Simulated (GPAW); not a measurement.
## Cost against accuracy in the optics of KSrCl3 (model structure)

How far do the settings move the optical read-outs of KSrCl3 (model structure)? The cell was made here by substitution or stacking, whether or not such a phase is known. It was built so: All Ca replaced by Sr and F replaced by Cl in the Pm-3m structure of KCaF3. The cell given below was relaxed beforehand with the unnamed code.

Main program and level: GPAW 26.7.0; DFT, RPBE, plane-wave PAW (GPAW data sets), scalar-relativistic, RPA, optical limit.

**1. Starting point**

It takes space group Pm-3m (No. 221, cubic). The conventional cell has a = 5.787 Å, b = 5.787 Å, c = 5.787 Å, α = 90.00°, β = 90.00°, γ = 90.00°. Nearest to Sr lie 6 Cl at 2.89 Å. Nearest to K lie 12 Cl at 4.09 Å. Nearest to Cl lie 2 Sr at 2.89 Å. All Ca replaced by Sr and F replaced by Cl in the Pm-3m structure of KCaF3. Farther neighbours and most contacts between anions are not listed.

**2. Ground state**

The self-consistent density comes first; it also tells whether there is a gap, which decides the occupations and the need for a Drude term.

This step: DFT, RPBE, plane-wave PAW (GPAW data sets), scalar-relativistic, ground state (GPAW 26.7.0).

gs.py reads:

```python
from ase import Atoms
from ase.dft.bandgap import bandgap
from gpaw import GPAW, PW, FermiDirac

atoms = Atoms(['Sr', 'K', 'Cl', 'Cl', 'Cl'],
              cell=[[5.78671591, 0.00000000, 0.00000000],
                    [0.00000000, 5.78671591, 0.00000000],
                    [0.00000000, 0.00000000, 5.78671591]],
              scaled_positions=[[1.00000000, 0.00000000, 0.00000000],
                                [0.50000000, 0.50000000, 0.50000000],
                                [0.50000000, 0.00000000, 0.00000000],
                                [1.00000000, 0.00000000, 0.50000000],
                                [1.00000000, 0.50000000, 0.00000000]],
              pbc=[True, True, True])
atoms.calc = GPAW(mode=PW(500), xc='RPBE', kpts={'size': (4, 4, 4), 'gamma': True},
                  occupations=FermiDirac(0.05), maxiter=150, txt='gs.txt')
print('energy (eV)', atoms.get_potential_energy())
print('Fermi level (eV)', atoms.calc.get_fermi_level())
print('valence electrons', atoms.calc.get_number_of_electrons())
print('gap (eV)', bandgap(atoms.calc, output=None)[0])
print('direct gap (eV)', bandgap(atoms.calc, direct=True, output=None)[0])
atoms.calc.write('gs.gpw')
```

On the command line:

```
$ OMP_NUM_THREADS=1 python gs.py
```

Numbers of over 12 decimals in the logs are rounded to 6 here.

The program printed:

```text
__  _  _
 | _ |_)|_||  |
 |__||  | ||/\| - 26.7.0

Versions:
  Python: 3.12.14
  ASE:    3.29.0
  Numpy:  2.5.5
  Scipy:  1.18.1
  Libxc:  7.0.0

Input parameters:
  mode=PW(ecut=500.0),
  kpts=MonkhorstPack(size=(4, 4, 4), gamma=True),
  maxiter=150,
  occupations=Occupations(name='fermi-dirac', width=0.05, fixmagmom=False),
  xc=XC(name='RPBE')

Diagonalizing LCAO Hamiltonian
Converting LCAO to pw mode
[...]
|         20 |         3.863 |     0.000 |
|         21 |         7.420 |     0.000 |

Gap: 4.564 eV
Transition (v -> c):
  (s=0, k=9, n=19, [0.50, 0.50, 0.50]) -> (s=0, k=0, n=20, [0.00, 0.00, 0.00])
Direct/indirect transitions are different
Direct gap: 4.794 eV
Transition at: (s=0, k=0, n=19, [0.00, 0.00, 0.00])

--- standard output ---
energy (eV) -18.553671
Fermi level (eV) 0.906183
valence electrons 40.0
gap (eV) 4.564279
direct gap (eV) 4.794487
[key lines of the parts left out:]
Converged in 9 steps
Free energy:     -18.553671
dipole moment: (-66.106286, -66.106286, -66.106286)  # |e|*Ang
```

Wall time 15 s (1 thread of Arm Neoverse V2, shared host); peak memory 0.2 GiB.

This step gave:

* energy: -18.55 eV
* Fermi energy: 0.9062 eV
* gap on the k-mesh: 4.564 eV
* direct gap on the mesh: 4.794 eV
* electrons: 40

There is a gap, 4.56 eV on this mesh (points off the mesh can give less), so no carriers' term is needed.

**3. Bands for the response**

At the fixed density, many empty bands are solved on the mesh of the response, since the spectrum sums over them.

This step: DFT, RPBE, plane-wave PAW (GPAW data sets), scalar-relativistic, bands at fixed density (GPAW 26.7.0).

nscf.py reads:

```python
from ase.dft.bandgap import bandgap
from gpaw import GPAW, FermiDirac

calc = GPAW('gs.gpw').fixed_density(kpts={'size': (6, 6, 6), 'gamma': True}, nbands=55, convergence={'bands': 49},
                                    occupations=FermiDirac(0.001), txt='nscf.txt')
print('gap (eV)', bandgap(calc, output=None)[0])
print('direct gap (eV)', bandgap(calc, direct=True, output=None)[0])
calc.write('full.gpw', mode='all')
```

On the command line:

```
$ OMP_NUM_THREADS=1 python nscf.py
```

The program printed:

```text
Diagonalizing LCAO Hamiltonian
Converting LCAO to pw mode
convergence criteria:
- Maximum integral of absolute [eigenst]ate change: 4e-08 eV^2 / valence electron
maximum number of iterations: 150

SCF iterations
|iter     |      energy | eigst |  dens |
|iter:   1||             | +3.28 |       |
|iter:   2||             | +1.94 |       |
|iter:   3||             | +1.11 |       |
[...]
|iter:  15||             | -6.73 |       |
|iter:  16||             | -7.12 |       |
|iter:  17||             | -7.51c|       |
SCF steps: 17
  __  _  _
 | _ |_)|_||  |
 |__||  | ||/\| - 26.7.0

Versions:
  Python: 3.12.14
  ASE:    3.29.0
  Numpy:  2.5.5
  Scipy:  1.18.1
  Libxc:  7.0.0

Input parameters:
  mode=PW(ecut=500.0),
  convergence={'bands': 49},
  gpts=array([30, 30, 30]),
  kpts=MonkhorstPack(size=(6, 6, 6), gamma=True),
  maxiter=150,
  nbands=55,
  occupations=Occupations(name='fermi-dirac', width=0.001, fixmagmom=False),
  parallel={},
  xc=XC(name='RPBE')

--- standard output ---
gap (eV) 4.564279
direct gap (eV) 4.794487
```

Wall time 1.9 min (1 thread); peak memory 0.3 GiB.

**4. Dielectric function, RPA**

Local fields let the induced charge screen the field inside the cell, which as a rule lowers ε, most along directions where the density is uneven.

This step: DFT, RPBE, plane-wave PAW (GPAW data sets), scalar-relativistic, RPA, optical limit (GPAW 26.7.0).

df.py reads:

```python
from gpaw.response.df import DielectricFunction

df = DielectricFunction('full.gpw', frequencies={'type': 'nonlinear', 'domega0': 0.03, 'omega2': 8},
                        ecut=30,
                        eta=0.05,
                        nbands=49,
                        txt='df.txt')
for direction in ['x']:
    df.get_dielectric_function(xc='RPA', direction=direction, filename=f'df_{direction}.csv')
```

On the command line:

```
$ OMP_NUM_THREADS=1 python df.py
```

The program printed:

```text
Using integrator: PointIntegrator
NonLinearFrequencyDescriptor(from 0.000 to 48.339 eV, 461 points)
Nonperiodic BCs:  [False False False]
Using integrator: PointIntegrator
NonLinearFrequencyDescriptor(from 0.000 to 48.339 eV, 461 points)
Nonperiodic BCs:  [False False False]

Calculating chi0 body with:
    Ground state adapter containing:
    Number of spins: 1
    Number of kpoints: 216
    Number of irreducible kpoints: 20
    Number of completely occupied states: 20
    Number of partially occupied states: 20

    Linear response parametrization:
    q_c: [0.0, 0.0, 0.0]
[...]
Calculating chi0 optical extensions with:
    Ground state adapter containing:
    Number of spins: 1
    Number of kpoints: 216
    Number of irreducible kpoints: 20
    Number of completely occupied states: 20
    Number of partially occupied states: 20

    Linear response parametrization:
    Number of frequency points: 461
    Planewave cutoff: 30.0
    Number of bands: 49
    Number of planewaves: 81
    Broadening (eta): 0.05
Integrating chi0 head and wings.

Symmetries of q_c:
    Direct symmetries (Uq -> q): 48
    Indirect symmetries (TUq -> q): 0
In total 48 allowed symmetries.

20 groups of equivalent kpoints. 90.740741% reduction.

Integral kind: spectral function wings
```

The job ended after 15 s (1 thread; peak memory 0.4 GiB).

This step gave:

* electronic dielectric constant ε∞, mean over x, y and z (by symmetry where fewer were run): 2.099

The Im ε, E ∥ x has structure finer than the step of the table below, so its rows give means over 0.5 eV, whole bins alone (the curve runs from 0 to 10.4 eV). Peaks (eV: height): 5.97: 0.934, 6.99: 2.11, 7.55: 3.45, 8.96: 2.41, 9.62: 2.64.

Sum at mesh points, not converged in k; values under the direct gap are tails of Lorentzian lines. Im ε, E ∥ x against photon energy; means over each step:

photon energy (eV), Im ε, E ∥ x and a bar:
```
      0.5       0.00 
      1.0       0.00 
      1.5       0.00 
      2.0       0.00 
      2.5       0.00 
      3.0       0.01 
      3.5       0.01 
      4.0       0.01 
      4.5       0.03 
      5.0       0.24 ###
      5.5       0.44 #####
      6.0       0.64 #######
      6.5       0.71 #######
      7.0       1.68 ##################
      7.5       2.84 ##############################
      8.0       1.75 ##################
      8.5       1.36 ##############
      9.0       1.89 ####################
      9.5       2.27 ########################
     10.0       1.32 ##############
```

**5. Bootstrap kernel with scissors of 0.5 eV**

The bootstrap kernel takes its long-range strength from the dielectric function itself, with no typed parameter.

This step: DFT, RPBE, plane-wave PAW (GPAW data sets), scalar-relativistic, linear-response TDDFT with the bootstrap kernel, optical limit (GPAW 26.7.0).

Changes to df.py since step 4:

```diff
@@ -6,4 +6,5 @@
                         nbands=49,
+                        eshift=0.5,
                         txt='df.txt')
 for direction in ['x']:
-    df.get_dielectric_function(xc='RPA', direction=direction, filename=f'df_{direction}.csv')
+    df.get_dielectric_function(xc='Bootstrap', direction=direction, filename=f'df_{direction}.csv')
```

On the command line:

```
$ OMP_NUM_THREADS=1 python df.py
```

The program printed:

```text
Using integrator: PointIntegrator
NonLinearFrequencyDescriptor(from 0.000 to 48.339 eV, 461 points)
Nonperiodic BCs:  [False False False]
Using integrator: PointIntegrator
NonLinearFrequencyDescriptor(from 0.000 to 48.339 eV, 461 points)
Nonperiodic BCs:  [False False False]

Calculating chi0 body with:
    Ground state adapter containing:
    Number of spins: 1
    Number of kpoints: 216
    Number of irreducible kpoints: 20
    Number of completely occupied states: 20
    Number of partially occupied states: 20

    Linear response parametrization:
    q_c: [0.0, 0.0, 0.0]
[...]
Calculating chi0 optical extensions with:
    Ground state adapter containing:
    Number of spins: 1
    Number of kpoints: 216
    Number of irreducible kpoints: 20
    Number of completely occupied states: 20
    Number of partially occupied states: 20

    Linear response parametrization:
    Number of frequency points: 461
    Planewave cutoff: 30.0
    Number of bands: 49
    Number of planewaves: 81
    Broadening (eta): 0.05
Integrating chi0 head and wings.

Symmetries of q_c:
    Direct symmetries (Uq -> q): 48
    Indirect symmetries (TUq -> q): 0
In total 48 allowed symmetries.

20 groups of equivalent kpoints. 90.740741% reduction.

Integral kind: spectral function wings
```

Run time: 15 s. Hardware: 1 thread; peak memory 0.4 GiB.

Read-outs, printed or worked out from the files:

| Quantity | Value |
| --- | --- |
| electronic dielectric constant ε∞, mean over x, y and z (by symmetry where fewer were run) | 2.631 |

The Im ε has structure finer than the step of the table below, so its rows give means over 0.25 eV, whole bins alone (the curve runs from 0 to 10.4 eV). Peaks (eV: height): base run 5.969: 0.934, 6.985: 2.11, 7.554: 3.45, 8.959: 2.41, 9.617: 2.64; bootstrap kernel with scissors of 0.5 eV 6.334: 4.26, 7.267: 9.23, 7.670: 5.44, 9.350: 3.01.

The runs together. Table of Im ε by photon energy; means over each step:

```
photon energy (eV)  base run  bootstrap kernel with scissors of 0.5 eV
              0.25    3.3e-4                                    6.4e-4
              0.50    6.6e-4                                   0.00128
              0.75   0.00100                                   0.00194
              1.00   0.00136                                   0.00264
              1.25   0.00173                                   0.00338
              1.50   0.00213                                   0.00417
              1.75   0.00257                                   0.00504
              2.00   0.00305                                   0.00601
              2.25   0.00359                                   0.00710
              2.50   0.00420                                   0.00834
              2.75   0.00491                                   0.00980
              3.00   0.00575                                    0.0115
              3.25   0.00677                                    0.0136
              3.50   0.00806                                    0.0162
              3.75   0.00977                                    0.0196
              4.00    0.0122                                    0.0241
              4.25    0.0161                                    0.0303
              4.50    0.0254                                    0.0400
              4.75    0.0898                                    0.0567
              5.00     0.244                                    0.0990
              5.25     0.448                                     0.402
              5.50     0.420                                      1.25
              5.75     0.500                                      2.15
              6.00     0.767                                      1.84
              6.25     0.536                                      3.02
              6.50     0.694                                      2.96
              6.75     0.946                                      3.32
              7.00      1.84                                      4.75
              7.25      2.29                                      7.87
              7.50      3.14                                      4.69
              7.75      2.19                                      4.22
              8.00      1.70                                      2.44
              8.25      1.62                                      1.70
              8.50      1.29                                      1.78
              8.75      1.47                                      1.77
              9.00      2.08                                      1.62
              9.25      1.85                                      2.51
              9.50      2.34                                      2.06
              9.75      2.12                                      1.97
             10.00      1.27                                      1.79
             10.25     0.903                                      1.13
```

ε∞ goes from 2.10 to 2.63, at about the same cost with the bands' step included (this step alone took 15 s, against 15 s). Kernel and scissors change together here, so their effects are mixed.

**6. ALDA kernel**

ALDA on top of RPA lets exchange and correlation respond too.

This step: DFT, RPBE, plane-wave PAW (GPAW data sets), scalar-relativistic, linear-response TDDFT with the ALDA kernel, optical limit (GPAW 26.7.0).

df.py reads:

```python
from gpaw.response.df import DielectricFunction

df = DielectricFunction('full.gpw', frequencies={'type': 'nonlinear', 'domega0': 0.03, 'omega2': 8},
                        ecut=30,
                        eta=0.05,
                        nbands=49,
                        txt='df.txt')
for direction in ['x']:
    df.get_dielectric_function(xc='ALDA', direction=direction, filename=f'df_{direction}.csv')
```

On the command line:

```
$ OMP_NUM_THREADS=1 python df.py
```

The program printed:

```text
Using integrator: PointIntegrator
NonLinearFrequencyDescriptor(from 0.000 to 48.339 eV, 461 points)
Nonperiodic BCs:  [False False False]
Using integrator: PointIntegrator
NonLinearFrequencyDescriptor(from 0.000 to 48.339 eV, 461 points)
Nonperiodic BCs:  [False False False]

Calculating chi0 body with:
    Ground state adapter containing:
    Number of spins: 1
    Number of kpoints: 216
    Number of irreducible kpoints: 20
    Number of completely occupied states: 20
    Number of partially occupied states: 20

    Linear response parametrization:
    q_c: [0.0, 0.0, 0.0]
[...]
Calculating chi0 optical extensions with:
    Ground state adapter containing:
    Number of spins: 1
    Number of kpoints: 216
    Number of irreducible kpoints: 20
    Number of completely occupied states: 20
    Number of partially occupied states: 20

    Linear response parametrization:
    Number of frequency points: 461
    Planewave cutoff: 30.0
    Number of bands: 49
    Number of planewaves: 81
    Broadening (eta): 0.05
Integrating chi0 head and wings.

Symmetries of q_c:
    Direct symmetries (Uq -> q): 48
    Indirect symmetries (TUq -> q): 0
In total 48 allowed symmetries.

20 groups of equivalent kpoints. 90.740741% reduction.

Integral kind: spectral function wings
```

Elapsed: 19 s, on 1 thread; peak memory 0.9 GiB.

This step gave:

```
electronic dielectric constant ε∞, mean over x, y and z (by symmetry where fewer were run) : 2.280
```

The Im ε has structure finer than the step of the table below, so its rows give means over 0.25 eV, whole bins alone (the curve runs from 0 to 10.4 eV). Peaks (eV: height): base run 5.969: 0.934, 6.985: 2.11, 7.554: 3.45, 8.959: 2.41, 9.617: 2.64; ALDA kernel 5.918: 1.16, 6.930: 2.91, 7.496: 4.05, 8.895: 2.94, 9.617: 2.86.

The runs together. Table of Im ε by photon energy; means over each step:

```
photon energy (eV)  base run  ALDA kernel
              0.25    3.3e-4       4.0e-4
              0.50    6.6e-4       8.0e-4
              0.75   0.00100      0.00122
              1.00   0.00136      0.00165
              1.25   0.00173      0.00210
              1.50   0.00213      0.00259
              1.75   0.00257      0.00312
              2.00   0.00305      0.00371
              2.25   0.00359      0.00436
              2.50   0.00420      0.00510
              2.75   0.00491      0.00597
              3.00   0.00575      0.00700
              3.25   0.00677      0.00824
              3.50   0.00806      0.00982
              3.75   0.00977       0.0119
              4.00    0.0122       0.0148
              4.25    0.0161       0.0196
              4.50    0.0254       0.0305
              4.75    0.0898        0.104
              5.00     0.244        0.285
              5.25     0.448        0.535
              5.50     0.420        0.505
              5.75     0.500        0.649
              6.00     0.767        0.939
              6.25     0.536        0.695
              6.50     0.694        0.860
              6.75     0.946         1.29
              7.00      1.84         2.56
              7.25      2.29         3.19
              7.50      3.14         3.74
              7.75      2.19         2.24
              8.00      1.70         1.83
              8.25      1.62         1.82
              8.50      1.29         1.47
              8.75      1.47         1.83
              9.00      2.08         2.58
              9.25      1.85         2.27
              9.50      2.34         2.62
              9.75      2.12         2.15
             10.00      1.27         1.23
             10.25     0.903        0.940
```

ε∞ goes from 2.10 to 2.28, at about the same cost with the bands' step included (this step alone took 19 s, against 15 s).

(Part 1 of 2 ends here.)

[Machine, clock and banner lines and Python warnings are left out of the logs.]

[Logs are printed without paths, hosts, clocks, repeated set-up lines and the standing remarks that a program may print on its own settings, such as how far it seeks lower states.]

[Hosts, paths, dates, database ids (printed as entryN), source tags and the programs' standing remarks are cut or masked in the printed files.]
